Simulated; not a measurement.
## The energy per atom of LaAl2 (Fd-3m)

Aim: the relaxed structure and energy per atom of LaAl2 (Fd-3m), a reference for formation energies.

Program: an electronic-structure code. Level of theory: plane-wave PAW DFT, PBEsol; relaxation of a reference phase for chemical potentials; PAW set soft_1. Results are calculated unless marked as measured.

## (1) The starting structure

Symmetry: Fd-3m, No. 227, cubic system. Conventional cell: a = 8.129 Å, b = 8.129 Å, c = 8.129 Å, α = 90.00°, β = 90.00°, γ = 90.00°. Nearest to La lie 12 Al at 3.37 Å and 4 La at 3.52 Å. Nearest to Al lie 6 Al at 2.87 Å and 6 La at 3.37 Å. Farther neighbours are not listed.

## (2) Reference phase

Cell and atoms are relaxed together, until forces and stress fall under their thresholds.

Input file pbesol/input.yaml:

```yaml
crystal:
  lattice:
    - [0.0, 4.0644642, 4.0644642]
    - [4.0644642, 0.0, 4.0644642]
    - [4.0644642, 4.0644642, 0.0]
  atoms:
    - { symbol: La, position: [0.5, 0.5, 0.5] }
    - { symbol: La, position: [0.75, 0.75, 0.75] }
    - { symbol: Al, position: [0.125, 0.125, 0.125] }
    - { symbol: Al, position: [0.625, 0.125, 0.125] }
    - { symbol: Al, position: [0.125, 0.625, 0.125] }
    - { symbol: Al, position: [0.125, 0.125, 0.625] }
basis:
  ecutwfc: 420
  xc_grid: 2
hamiltonian:
  xc: pbesol
  pseudopotentials: { kind: paw, paw: { folder: soft_1 }, xc_functional: pbe }
kpoints:
  mp_grid: { grid: [8, 8, 8] }
scf:
  occupations: { method: fermi_dirac, width: 0.05 }
  max_iter: 150
output:
  forces: true
  stress: true
relax:
  f_tol: 0.01
  max_steps: 60
  cell: {}
checkpoint:
  write: "../pbesol.run"
  compress: false
  write_wavefunctions: false
  write_every: 100000
```

Launch:

```sh
dft run input.yaml --threads 4 --pin off --max-ram 6594MiB --backend cpu --events-out ev --progress --plain --runs-dir out
```

Numbers of over 12 decimals in the logs are rounded to 6 here.

Output:

```text
[... repeated set-up lines and file paths are left out, and long positions are rounded to six places ...]
Engine: dft, x86_64-unknown-linux-gnu
Pseudopotentials: kind: paw
Pseudopotential: La, paw, valence charge 11, recommended cutoff 420 eV (normal), soft_1/La.paw
Pseudopotential: Al, paw, valence charge 3, recommended cutoff 420 eV (normal), soft_1/Al.paw
Functional definition: PBEsol
  exchange = pbesol_x
  correlation = pbesol_c
Crystal: 6 atoms, lattice volume = 134.289 Å³
Basis set: ecut = 420 eV, 2685 PW (Γ), exchange–correlation on 80×80×80 points (8 copies of the dense FFT grid, shifted against one another)
Bands: 23, of which v1, the nominal top of the filled ones, is band 17 counted from 1 (16 counted from 0)
Symmetry: 48 space group operations
Space group: Fd-3m (ITA 227), of the structure as read, at distance tolerance 5.1e-5 Å
k-points: 29 of 512
Non-local potential: La, projectors of the file, l = 0: 3, l = 1: 2, l = 2: 2, l = 3: 3
Non-local potential: Al, projectors of the file, l = 0: 2, l = 1: 2, l = 2: 1
PAW form: soft (Blöchl's): semilocal exchange-correlation on the pseudo side does not see the compensation charge
PAW frozen core: La, regenerated for the run's functional, and the local potential with it (the file was generated under x = pbe(κ = 0.804, μ = 0.219515), c = pbe(β = 0.066725))
PAW frozen core: Al, regenerated for the run's functional, and the local potential with it (the file was generated under x = pbe(κ = 0.804, μ = 0.219515), c = pbe(β = 0.066725))
PAW one-centre angular grid: La, 590 points (default); XC on 64 Gauss nodes
PAW one-centre angular grid: Al, 110 points (default); XC on 64 Gauss nodes
Initial density: superposition of atomic densities (chi_scale 0.1, normalization cell, long waves kept (reshape's long-wave potential 0.00 eV rms))
Initial wavefunctions: pseudopotential atomic-orbital guess
Functional: x = pbesol(κ = 0.804, μ = 0.123457), c = pbesol(β = 0.046)
SCF iter   1: F=—  HF=-14424.629328 eV  |F-HF|=—  |Δ(HF+E_count)|=         —  Δρ=2.28e-2  dr2=1.31e0  ethr=3.10e-3  ⟨swp⟩=7.1  Hψ=3829  notcnv=0
preconditioner: auto → Kerker (q_TF=auto, 2.170 Å⁻¹)  [metal: Δε(μ)=0.031 eV  Ē_g=9.484 eV  σ=0.050 eV  W_gap=0.16  n_scr=14 (ndim 8)  ℏωp=17.6 eV  f_vac=0.000  D(μ)=4.84/eV (n_scr^D=26)]
SCF iter   2: F=—  HF=-14424.336117 eV  |F-HF|=—  |Δ(HF+E_count)|=   2.93e-1  Δρ=1.44e-2  dr2=4.87e-1  ethr=3.10e-3  ⟨swp⟩=2.1  Hψ=1038  notcnv=0  defer=3
SCF iter   3: F=—  HF=-14424.135436 eV  |F-HF|=—  |Δ(HF+E_count)|=   2.01e-1  Δρ=2.20e-3  dr2=6.37e-3  ethr=1.43e-3  ⟨swp⟩=3.6  Hψ=1255  notcnv=0  defer=3
SCF iter   4: F=—  HF=-14424.133564 eV  |F-HF|=—  |Δ(HF+E_count)|=   1.87e-3  Δρ=4.87e-4  dr2=3.97e-4  ethr=1.87e-5  ⟨swp⟩=3.0  Hψ=1321  notcnv=0  defer=3
SCF iter   5: F=—  HF=-14424.133436 eV  |F-HF|=—  |Δ(HF+E_count)|=   1.28e-4  Δρ=1.18e-4  dr2=1.64e-5  ethr=1.17e-6  ⟨swp⟩=3.0  Hψ=1294  notcnv=0  defer=3
SCF iter   6: F=—  HF=-14424.133432 eV  |F-HF|=—  |Δ(HF+E_count)|=   3.38e-6  Δρ=1.55e-5  dr2=9.70e-7  ethr=4.84e-8  ⟨swp⟩=2.5  Hψ=1171  notcnv=0  defer=2
SCF iter   7: F=-14424.133432 eV  HF=-14424.133432 eV  |F-HF|=2.08e-9  |Δ(HF+E_count)|=   2.15e-7  Δρ=2.95e-6  dr2=9.89e-9  ethr=2.94e-10  ⟨swp⟩=5.0  Hψ=2503  notcnv=0
SCF 1 converged in 7 iterations: F = -14424.133432 eV  dr2 = 9.89e-9
  greatest PAW one-centre occupation: 0.970 electrons in one spin orbital (limit 2), on the La atom at site 1 (counted from 0), in its partial waves of l = 0
relax step   1: F+E_penalty+E_count = -14424.13343198 eV  Δ(F+E_penalty+E_count) = +0.000e0 eV  max|allowed force component| = 2.120e-18 eV/Å  Δτ_max = 0.0000 Å  P = -1.756 GPa  Ω = 134.289 Å³  (7 SCF iters, dr2 threshold 1.00e-7 eV, accepted)
[... the SCF cycles and remarks between the steps are left out from here to the last step ...]
relax step   2: F+E_penalty+E_count = -14424.14807691 eV  Δ(F+E_penalty+E_count) = -1.464e-2 eV  max|allowed force component| = 2.641e-17 eV/Å  Δτ_max = 0.0000 Å  P = +0.964 GPa  Ω = 129.133 Å³  energy of the carried Pulay correction = +5.456e-4 eV  (5 SCF iters, dr2 threshold 6.00e-7 eV, accepted)
relax step   3: F+E_penalty+E_count = -14424.15299916 eV  Δ(F+E_penalty+E_count) = -4.922e-3 eV  max|allowed force component| = 2.178e-17 eV/Å  Δτ_max = 0.0000 Å  P = -0.034 GPa  Ω = 130.915 Å³  energy of the carried Pulay correction = +3.547e-4 eV  (4 SCF iters, dr2 threshold 6.00e-7 eV, accepted)
Initial wavefunctions: pseudopotential atomic-orbital guess (no wavefunctions were taken with the density)
iter 1 solved again at ethr=7.39e-7 eV; its pass at ethr=3.10e-3 eV (dr2=2.51e-4 eV) is discarded
SCF iter   1: F=—  HF=-14424.152703 eV  |F-HF|=—  |Δ(HF+E_count)|=         —  Δρ=1.15e-5  dr2=6.13e-8  ethr=7.39e-7  ⟨swp⟩=3.0  Hψ=5785  notcnv=0
eigensolver tolerance schedule: the retry pair's looser diagonalisation over-reported the residual by 4095.67 of it (diagonalisation noise at 40.82 of the residual, at the tolerance the schedule requests for it); [...]
SCF iter   2: F=—  HF=-14424.152694 eV  |F-HF|=—  |Δ(HF+E_count)|=   9.15e-6  Δρ=6.41e-6  dr2=2.62e-8  ethr=1.80e-10  ⟨swp⟩=2.6  Hψ=1219  notcnv=0
SCF iter   3: F=—  HF=-14424.152694 eV  |F-HF|=—  |Δ(HF+E_count)|=   7.46e-9  Δρ=8.52e-7  dr2=1.47e-9  ethr=7.71e-11  ⟨swp⟩=2.4  Hψ=1143  notcnv=0
SCF iter   4: F=—  HF=-14424.152694 eV  |F-HF|=—  |Δ(HF+E_count)|=  4.89e-10  Δρ=3.71e-7  dr2=1.71e-10  ethr=4.32e-12  ⟨swp⟩=2.4  Hψ=904  notcnv=0
SCF iter   5: F=-14424.152694 eV  HF=-14424.152694 eV  |F-HF|=1.82e-12  |Δ(HF+E_count)|=  1.09e-11  Δρ=4.87e-8  dr2=2.24e-12  ethr=1.00e-12  ⟨swp⟩=5.0  Hψ=2379  notcnv=0
SCF 4 converged in 5 iterations: F = -14424.152694 eV  dr2 = 2.24e-12
relax step   4: F+E_penalty+E_count = -14424.15269423 eV  Δ(F+E_penalty+E_count) = +3.049e-4 eV  max|allowed force component| = 2.294e-17 eV/Å  Δτ_max = 0.0000 Å  P = -0.038 GPa  Ω = 130.915 Å³  stress off target by 3.82e-2 GPa  SCF on the basis re-selected at this cell (its energy is not comparable with the rows above)  (5 SCF iters)
basis re-selected at this cell: Δ(F+E_penalty+E_count) = +3.049e-4 eV, ΔP = -0.004 GPa vs the last step (what re-selecting the basis moved, of the pressure what is left beyond the Pulay correction that the steps carried, after the strain that the cell walked [...]
SCF converged after 5 iterations
Free energy (F): -14424.152694 eV
Harris-Foulkes:  -14424.152694 eV  (|F-HF|=1.82e-12)
Internal energy: -14424.120032 eV  (E = F + TS)
E sigma→0 (E₀):  -14424.136363 eV
Entropy (-TS):   -0.032663 eV (-5.444 meV/atom)
Fermi energy:    10.064232 eV
--- Per-component energies (eV) ---
  E_band       = -38.315990
  E_kinetic    = 464.794802
  E_local      = -703.361690  (includes V_loc(G=0)·N_el)
  E_nonlocal   = 218.164292
  E_hartree    = 276.544299
  E_xc         = -434.720654
  E_vxc        = -408.672348  (∫ρ·V_xc dr)
  E_paw        = -12484.597410  (= ΣΔE_a)
  E_vpaw       = -162.329628  (= ΣTr[D̂ρ^β])
  E_aug_tail   = -0.000012  (compensation charges beyond the density's cutoff)
  E_ewald      = -1761.358287
  E_core_change = 0.414629  (= ΣΔE_core)
  E_smearing   = -0.032663  (= −TS)
  E_closure    = 0.000000  (closes the sum)
  Σ components = -14424.152694   (vs F -14424.152694, Δ=0.00e0)
--- Forces (eV/Å), atoms counted from 1 ---
  atom   1  La     0.00000000    -0.00000000     0.00000000
  atom   2  La     0.00000000     0.00000000    -0.00000000
  atom   3  Al    -0.00000000     0.00000000     0.00000000
  atom   4  Al    -0.00000000     0.00000000     0.00000000
  atom   5  Al     0.00000000    -0.00000000     0.00000000
  atom   6  Al    -0.00000000    -0.00000000    -0.00000000
  max |Σ_I F_I| component: 6.36e-18 eV/Å
--- Stress (GPa, compression-positive) ---
       -0.038201       0.000000       0.000000
        0.000000      -0.038201      -0.000000
        0.000000      -0.000000      -0.038201
  P = ⅓ Tr σ = -0.0382 GPa (-0.382 kbar)
--- Relaxed structure (3 steps of the walk, 3 accepted, 1 SCFs on fresh bases) ---
  F+E_penalty+E_count = -14424.15269423 eV   max|allowed force component| = 2.294e-17 eV/Å   (the final SCF, on the basis selected at the relaxed cell)
  cell:  # Å, volume = 130.9149 Å³
    - [0, 4.030136, 4.030136]
    - [4.030136, 0, 4.030136]
    - [4.030136, 4.030136, 0]
  atoms:
    - { symbol: La, position: [0.5, 0.5, 0.5] }
    - { symbol: La, position: [0.750000, 0.750000, 0.750000] }
    - { symbol: Al, position: [0.125, 0.125, 0.125] }
    - { symbol: Al, position: [0.625000, 0.125, 0.125] }
    - { symbol: Al, position: [0.125, 0.625000, 0.125] }
    - { symbol: Al, position: [0.125, 0.125, 0.625000] }
```

Wall time 6.3 s (4 threads of Intel Xeon Platinum 8488C (Sapphire Rapids), shared host); peak memory 0.56 GiB.

Step by step:

```
step  energy less that of the first step (eV)  largest force component (eV/Å)  pressure (GPa)  volume (Å³)
   1                                   0.0000                          0.0000           -1.76       134.29
   2                                  -0.0146                          0.0000            0.96       129.13
   3                                  -0.0196                          0.0000           -0.03       130.91
  4*                                  -0.0193                          0.0000           -0.04       130.91
```

Relaxation steps marked * repeat the geometry before them on a plane-wave basis chosen anew for their cell, so energy and pressure can jump there.

The run keeps the 48 symmetry operations that it works with, so distortions that break them were not tested.

```
conventional cell, symmetrised  before  after  change
                         a (Å)   8.129  8.060  -0.8 %
                         b (Å)   8.129  8.060  -0.8 %
                         c (Å)   8.129  8.060  -0.8 %
              volume (Å³/atom)   22.38  21.82  -2.5 %
```

The relaxed structure:

```xyz
6
Lattice="0.0000 4.0301 4.0301 4.0301 0.0000 4.0301 4.0301 4.0301 0.0000" Properties=species:S:1:pos:R:3 pbc="T T T"
La    4.0301    4.0301    4.0301
La    6.0452    6.0452    6.0452
Al    1.0075    1.0075    1.0075
Al    1.0075    3.0226    3.0226
Al    3.0226    1.0075    3.0226
Al    3.0226    3.0226    1.0075
```

This step gave:

```
energy per atom on the program's zero : -2404.0227 eV
```

The relaxation ends with a pressure of -0.04 GPa.

## (3) What came out

```json
{
 "formation energy from La (dhcp) and Al (fcc)": "-0.496 eV/atom",
 "volume per atom, start and end": "22.38 and 21.82 Å³",
 "cell vectors at the end, lengths": "5.699, 5.699, 5.699 Å"
}
```

**Reading.** The cell shrank by 2.5 % in volume. The energy per atom is on the program's own zero and has a meaning only in differences between runs alike.

[Logs are printed without paths, hosts, clocks, repeated set-up lines and the standing remarks that a program may print on its own settings, such as how far it seeks lower states.]

[Elemental Th, Pa, Ac and Ra were run at their measured lattice, without relaxation.]

[Hosts, paths, dates, database ids (printed as entryN), source tags and the programs' standing remarks are cut or masked in the printed files.]
